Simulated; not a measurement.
# Sensitivity of the G0W0 gap of Cs2SnBr6 (Fm-3m)

Aim: change settings of a G0W0 run on Cs2SnBr6 (Fm-3m) and see what moves.

Calculated with an electronic-structure code; G0W0 on LDA, plane waves, PAW.

### Step 1. Set-up

The structure is cubic, space group Fm-3m (No. 225). The conventional cell has a = 10.986 Å, b = 10.986 Å, c = 10.986 Å, α = 90.00°, β = 90.00°, γ = 90.00°. Nearest to Cs lie 12 Br at 3.89 Å. Sn has 6 Br at 2.63 Å nearest. Nearest to Br lie 1 Sn at 2.63 Å and 4 Cs at 3.89 Å. Farther neighbours and most contacts between anions are not listed.

The cell and positions are those that the Materials Project relaxed with its own functionals (PBE, PBE+U or r2SCAN), kept fixed. Spin-orbit coupling is left out unless a step names it. The default PAW set here is soft_2. Its files were made with PBE.

### Step 2. The base run: 2×2×2 mesh, 989 empty bands, screening to 120 eV, plasmon pole

Now the one-shot GW correction: screening in the RPA, then the self-energy of the levels asked for.

File input.yaml:

```yaml
crystal:
  lattice:
    - [0.0, 5.4931416073, 5.4931416073]
    - [5.4931416073, 0.0, 5.4931416073]
    - [5.4931416073, 5.4931416073, 0.0]
  atoms:
    - { symbol: Cs, position: [0.75, 0.75, 0.75] }
    - { symbol: Cs, position: [0.25, 0.25, 0.25] }
    - { symbol: Sn, position: [0.0, 0.0, 0.0] }
    - { symbol: Br, position: [0.23935161, 0.23935161, 0.76064839] }
    - { symbol: Br, position: [0.76064839, 0.76064839, 0.23935161] }
    - { symbol: Br, position: [0.76064839, 0.23935161, 0.23935161] }
    - { symbol: Br, position: [0.23935161, 0.76064839, 0.23935161] }
    - { symbol: Br, position: [0.23935161, 0.76064839, 0.76064839] }
    - { symbol: Br, position: [0.76064839, 0.23935161, 0.76064839] }
kpoints:
  mp_grid: { grid: [2, 2, 2] }
hamiltonian:
  xc: lda
scf:
  occupations: { method: fixed }
gw:
  n_empty_bands: 989
  ecut_chi: 120.0
  qp_bands: [v3, c3]
  qp_kpoints: band_edges
  screening: { model: godby_needs }
```

Command:

```sh
$ dft run input.yaml --threads 3 --pin off --max-ram 92160MiB --backend cuda --events-out ev --progress --plain --runs-dir out --devices 1 --max-vram 13GiB  # rebuilt from the run's record
```

Numbers of over 12 decimals in the logs are rounded to 6 here.

What it wrote:

```text
GPUs: using 1 of 1 available (devices: 1).
Engine: dft, x86_64-unknown-linux-gnu
Pseudopotentials: kind: paw
Pseudopotential: Cs, paw, valence charge 9, recommended cutoff 420 eV (normal), Cs.paw
Pseudopotential: Sn, paw, valence charge 14, recommended cutoff 420 eV (normal), Sn.paw
Pseudopotential: Br, paw, valence charge 7, recommended cutoff 420 eV (normal), Br.paw
Functional definition: SPW92
  exchange = slater_x
  correlation = pw_c
device memory: the entry about to start is reckoned to put 4.2 GiB on a device that reports 32.6 GiB free (of which the cap on the GPU budget leaves the run 13.0 GiB)
GPU FFT provider: cuFFT
GPU libraries: cuBLAS 13.8.2, cuFFT 12.4.0, cuSOLVER 12.3.4
Crystal: 9 atoms, lattice volume = 331.507 Å³
Basis set: ecut = 420 eV, 6423 PW (Γ)
Bands: 46, of which v1, the nominal top of the filled ones, is band 37 counted from 1 (36 counted from 0)
Symmetry: 48 space group operations
Space group: Fm-3m (ITA 225), of the structure as read, at distance tolerance 6.9e-5 Å
k-points: 3 of 8
Non-local potential: Cs, projectors of the file, l = 0: 3, l = 1: 2, l = 2: 2, l = 3: 2
Non-local potential: Sn, projectors of the file, l = 0: 2, l = 1: 2, l = 2: 2, l = 3: 2
Non-local potential: Br, projectors of the file, l = 0: 2, l = 1: 2, l = 2: 2
PAW form: soft (Blöchl's): semilocal exchange-correlation on the pseudo side does not see the compensation charge
PAW frozen core: Cs, regenerated for the run's functional, and the local potential with it (the file was generated under x = pbe(κ = 0.804, μ = 0.219515), c = pbe(β = 0.066725))
PAW frozen core: Sn, regenerated for the run's functional, and the local potential with it (the file was generated under x = pbe(κ = 0.804, μ = 0.219515), c = pbe(β = 0.066725))
PAW frozen core: Br, regenerated for the run's functional, and the local potential with it (the file was generated under x = pbe(κ = 0.804, μ = 0.219515), c = pbe(β = 0.066725))
PAW one-centre angular grid: Cs, 194 points (default); XC on 64 Gauss nodes
PAW one-centre angular grid: Sn, 590 points (default); XC on 64 Gauss nodes
PAW one-centre angular grid: Br, 110 points (default); XC on 64 Gauss nodes
Initial density: superposition of atomic densities (neutral atoms: chi_scale 0, normalization atom), corrected by the library's trained network
Initial wavefunctions: pseudopotential atomic-orbital guess
GPU buffer pool allocated for 157464 grid points (all kernels)
GPU transforms: local potential and band sums: pruned to the plane-wave sphere, on 50×54×54
Functional: x = slater, c = lda
SCF iter   1: F=—  HF=-33063.391787 eV  |F-HF|=—  |Δ(HF+E_count)|=         —  Δρ=4.29e-3  dr2=3.76e-2  ethr=1.77e-3  ⟨swp⟩=5.0  Hψ=549  notcnv=0  defer=18
[...]
NSCF: frozen V_eff on 3 k-points
G₀W₀ screening: q 1/3
[... further progress lines ...]
device memory: the entry about to start is reckoned to put 1.3 GiB on a device that reports 28.6 GiB free (of which the cap on the GPU budget leaves the run 13.0 GiB)
NSCF: frozen V_eff on 1 k-points
device memory: the entry about to start is reckoned to put 1.3 GiB on a device that reports 29.2 GiB free (of which the cap on the GPU budget leaves the run 13.0 GiB)
NSCF: frozen V_eff on 1 k-points
SCF converged after 7 iterations
Free energy (F): -33063.386157 eV
Harris-Foulkes:  -33063.386157 eV  (|F-HF|=2.26e-8)
Internal energy: -33063.386157 eV  (E = F + TS)
E sigma→0 (E₀):  -33063.386157 eV
Fermi energy:    2.238090 eV
--- Per-component energies (eV) ---
  E_band       = -411.646011
  E_kinetic    = 1275.229446
  E_local      = -3737.960530  (includes V_loc(G=0)·N_el)
  E_nonlocal   = 469.783300
  E_hartree    = 1521.899797
  E_xc         = -2289.065971
  E_vxc        = -977.924389  (∫ρ·V_xc dr)
  E_paw        = -26771.591559  (= ΣΔE_a)
  E_vpaw       = -484.575377  (= ΣTr[D̂ρ^β])
  E_aug_tail   = -0.000004  (compensation charges beyond the density's cutoff)
  E_ewald      = -3533.885714
  E_core_change = 2.205079  (= ΣΔE_core)
  E_smearing   = -0.000000  (= −TS)
  E_closure    = -0.000000  (closes the sum)
  Σ components = -33063.386157   (vs F -33063.386157, Δ=0.00e0)
--- Band table (eV) ---
  k-point 0: bands = [... 33 lower, 1.8257, 2.2381, 2.2381, 2.2381, 3.4677, 6.9133, 7.2662, 7.2662, ... 5 higher]
  k-point 1: bands = [... 33 lower, 1.7892, 1.9814, 1.9979, 1.9979, 4.3378, 6.9247, 8.2047, 8.4611, ... 5 higher]
  k-point 2: bands = [... 33 lower, 1.5659, 1.6048, 1.6048, 2.2168, 4.5825, 8.0541, 8.0541, 8.3738, ... 5 higher]
--- G₀W₀: ω_p = 17.5439 eV, 8 q-points, 989 empty bands' worth ---
  eigenvalues of the whole cell's RPA ε∞ on this k-mesh (on a slab, of 1 + 4πα/V) = 3.8396, 3.8396, 3.8396; static W/v taken at q = 0 is 0.260446
  GN-PPA: 2773586/7650133 pairs with Re ω̃² < 0 across q-mesh
  gw.qp_kpoints: band_edges: 3 of 3 stored k-points solved, in 1 pass; an edge of the gap read off the rows below is read off those points alone
    ik  band        ε_KS         Σx   Σc(E_QP)       V_xc       Z   E_QP_lin       E_QP  E_QP is
     0    35      2.2381   -20.0251     2.5132   -16.4202  0.7851     1.1363     1.1465  root
     0    36      2.2381   -20.0251     2.5132   -16.4202  0.7851     1.1363     1.1465  root
     0    37      2.2381   -20.0251     2.5132   -16.4202  0.7851     1.1363     1.1465  root
     0    38      3.4677   -11.0844    -2.8025   -14.8694  0.8053     4.4527     4.4500  root
     0    39      6.9133    -4.5767    -3.5673    -9.0618  0.8423     7.8366     7.8311  root
     0    40      7.2662    -7.1125    -3.7819   -11.9320  0.8193     8.3100     8.3038  root
     1    35      1.9814   -19.6803     2.5706   -15.9940  0.7839     0.8453     0.8657  root
     1    36      1.9979   -19.7646     2.4269   -16.2876  0.7841     0.9373     0.9478  root
[...]
2    37      2.2168   -19.9511     2.5035   -16.3565  0.7852     1.1158     1.1257  root
     2    38      4.5825   -12.8579    -3.0467   -17.0322  0.7989     5.7315     5.7100  root
     2    39      8.0541    -8.5115    -4.0898   -13.7607  0.7988     9.2128     9.2134  root
     2    40      8.0541    -8.5115    -4.0898   -13.7607  0.7988     9.2128     9.2134  root
```

Run time: 23 s. Hardware: 1 × NVIDIA H100 80GB HBM3 (shared by 6 runs) with 3 threads of AMD EPYC 7R13 (Zen 3), shared host; peak memory 2.4 GiB.

Reading the cycles: dr2 is the Hartree energy of the density residual (eV), the measure of convergence; HF is the Harris–Foulkes estimate of the energy, which meets the free energy F at convergence.

This step gave:

- bands summed: 1026
- plasmon-pole fit frequency: 17.54 eV
- RPA ε∞ on this mesh (eigenvalues): 3.840, 3.840, 3.840
- plane waves in the screening matrix: 965
- q-points in the mesh: 8
- G0W0 gap on the mesh: 3.304 eV
- k of the valence top: 0, 0, 0
- k of the conduction bottom: 0, 0, 0
- starting gap on the mesh: 1.230 eV
- Z at the valence top: 0.7851
- Z at the conduction bottom: 0.8053
- least direct G0W0 gap on the computed points: 3.304 eV

The gap on the mesh goes from 1.23 eV to 3.30 eV, a correction of +2.07 eV. Between the two edge states, bare exchange in place of the xc potential would open the gap by 7.39 eV, and correlation takes back 5.32 eV.

### Step 3. Variant: plasmon pole at a typed frequency

Changes to input.yaml since step 2:

```diff
@@ -22,4 +22,4 @@
 gw:
-  n_empty_bands: 989
-  ecut_chi: 120.0
+  n_empty_bands: 752
+  ecut_chi: 100
   qp_bands: [v3, c3]
@@ -27 +27,2 @@
   screening: { model: godby_needs }
+  plasmon_pole_fit_frequency: 25
```

What it wrote:

```text
GPUs: using 1 of 1 available (devices: 1).
[...]
GPU FFT provider: cuFFT
GPU libraries: cuBLAS 13.8.2, cuFFT 12.4.0, cuSOLVER 12.3.4
Crystal: 9 atoms, lattice volume = 331.507 Å³
Basis set: ecut = 420 eV, 6423 PW (Γ)
Bands: 46, of which v1, the nominal top of the filled ones, is band 37 counted from 1 (36 counted from 0)
Symmetry: 48 space group operations
[...]
k-points: 3 of 8
[...]
GPU buffer pool allocated for 157464 grid points (all kernels)
[...]
SCF iter   1: F=—  HF=-33063.391787 eV  |F-HF|=—  |Δ(HF+E_count)|=         —  Δρ=4.29e-3  dr2=3.76e-2  ethr=1.77e-3  ⟨swp⟩=5.0  Hψ=549  notcnv=0  defer=18
[...]
SCF iter   7: F=-33063.386157 eV  HF=-33063.386157 eV  |F-HF|=2.26e-8  |Δ(HF+E_count)|=   1.36e-7  Δρ=2.74e-6  dr2=5.39e-8  ethr=1.35e-10  ⟨swp⟩=16.3  Hψ=827  notcnv=0
SCF 1 converged in 7 iterations: F = -33063.386157 eV  dr2 = 5.39e-8
[...]
NSCF: frozen V_eff on 3 k-points
[...]
G₀W₀ screening: q 1/3
[... further progress lines ...]
[...]
SCF converged after 7 iterations
Free energy (F): -33063.386157 eV
[...]
Internal energy: -33063.386157 eV  (E = F + TS)
E sigma→0 (E₀):  -33063.386157 eV
Fermi energy:    2.238090 eV
[...]
--- Band table (eV) ---
  k-point 0: bands = [... 33 lower, 1.8257, 2.2381, 2.2381, 2.2381, 3.4677, 6.9133, 7.2662, 7.2662, ... 5 higher]
  k-point 1: bands = [... 33 lower, 1.7892, 1.9814, 1.9979, 1.9979, 4.3378, 6.9247, 8.2047, 8.4611, ... 5 higher]
  k-point 2: bands = [... 33 lower, 1.5659, 1.6048, 1.6048, 2.2168, 4.5825, 8.0541, 8.0541, 8.3738, ... 5 higher]
--- G₀W₀: ω_p = 25.0000 eV, 8 q-points, 752 empty bands' worth ---
[...]
GN-PPA: 1802544/4477865 pairs with Re ω̃² < 0 across q-mesh
  bands read: the sum over 789 bands ends inside a degenerate multiplet in 1 slot, whose members it reads at an even weight; the widest, k=0: bands 789 to 791 (counted from 1) at 1/3 each
[...]
0    35      2.2381   -20.0251     2.5465   -16.4202  0.7966     1.1715     1.1797  root
     0    36      2.2381   -20.0251     2.5465   -16.4202  0.7966     1.1715     1.1797  root
     0    37      2.2381   -20.0251     2.5465   -16.4202  0.7966     1.1715     1.1797  root
     0    38      3.4677   -11.0844    -2.7693   -14.8694  0.8142     4.4877     4.4833  root
     0    39      6.9133    -4.5767    -3.5680    -9.0618  0.8478     7.8361     7.8304  root
     0    40      7.2662    -7.1125    -3.7611   -11.9320  0.8320     8.3357     8.3246  root
     1    35      1.9814   -19.6803     2.5879   -15.9940  0.7961     0.8734     0.8831  root
     1    36      1.9979   -19.7646     2.4561   -16.2876  0.7961     0.9693     0.9769  root
[...]
2    37      2.2168   -19.9511     2.5355   -16.3565  0.7970     1.1498     1.1578  root
     2    38      4.5825   -12.8579    -2.9712   -17.0322  0.8047     5.7860     5.7855  root
     2    39      8.0541    -8.5115    -4.0662   -13.7607  0.8211     9.2591     9.2370  root
     2    40      8.0541    -8.5115    -4.0662   -13.7607  0.8211     9.2591     9.2370  root
```

Wall time 18 s (1 × NVIDIA H100 80GB HBM3 (shared by 6 runs) with 3 threads); peak memory 2 GiB.

The G0W0 gap on the mesh is 3.304 eV.

Against the base:

```
                   setting   base  variant
               empty bands    989      752
     screening cutoff (eV)  120.0      100
plasmon pole fit frequency      -       25
```

```
                                    quantity  variant   base
                    starting gap on the mesh    1.230  1.230
                        G0W0 gap on the mesh    3.304  3.304
least direct G0W0 gap on the computed points    3.304  3.304
                        Z at the valence top    0.797  0.785
                  Z at the conduction bottom    0.814  0.805
```

### Step 4. Summary of results

```yaml
base: 3.30 eV, 23 s
plasmon_pole_at_a_typed_frequency: 3.30 eV, 18 s
```

What this shows: Plasmon pole at a typed frequency: the gap moves by +0.00 eV. The variant differs from the base in empty bands, screening cutoff and plasmon pole fit frequency together, so the change can't be laid to one of them. All runs here use a coarse mesh and modest cutoffs; they test settings and are not final values. The 2×2×2 mesh is coarse for this cell (its supercell is 16 Å along the shortest edge). The RPA ε∞ on it, from the LDA start, is 3.84; such meshes misread the long-range screening, most where the gap is narrow. The many-body steps are scalar-relativistic: spin-orbit coupling is not in them.

[Paths, hosts, dates, memory and timing lines, banners, echoed tables and standing remarks are left out of the program output.]

[Logs are printed without paths, hosts, clocks, repeated set-up lines and the standing remarks that a program may print on its own settings, such as how far it seeks lower states.]

[Runs of the session that timed out or met a known fault of the program may be left out.]

[Cells called generated may have been cut or substituted from an entry of the Crystallography Open Database or the Materials Project.]

[Hosts, paths, dates, database ids (printed as entryN), source tags and the programs' standing remarks are cut or masked in the printed files.]
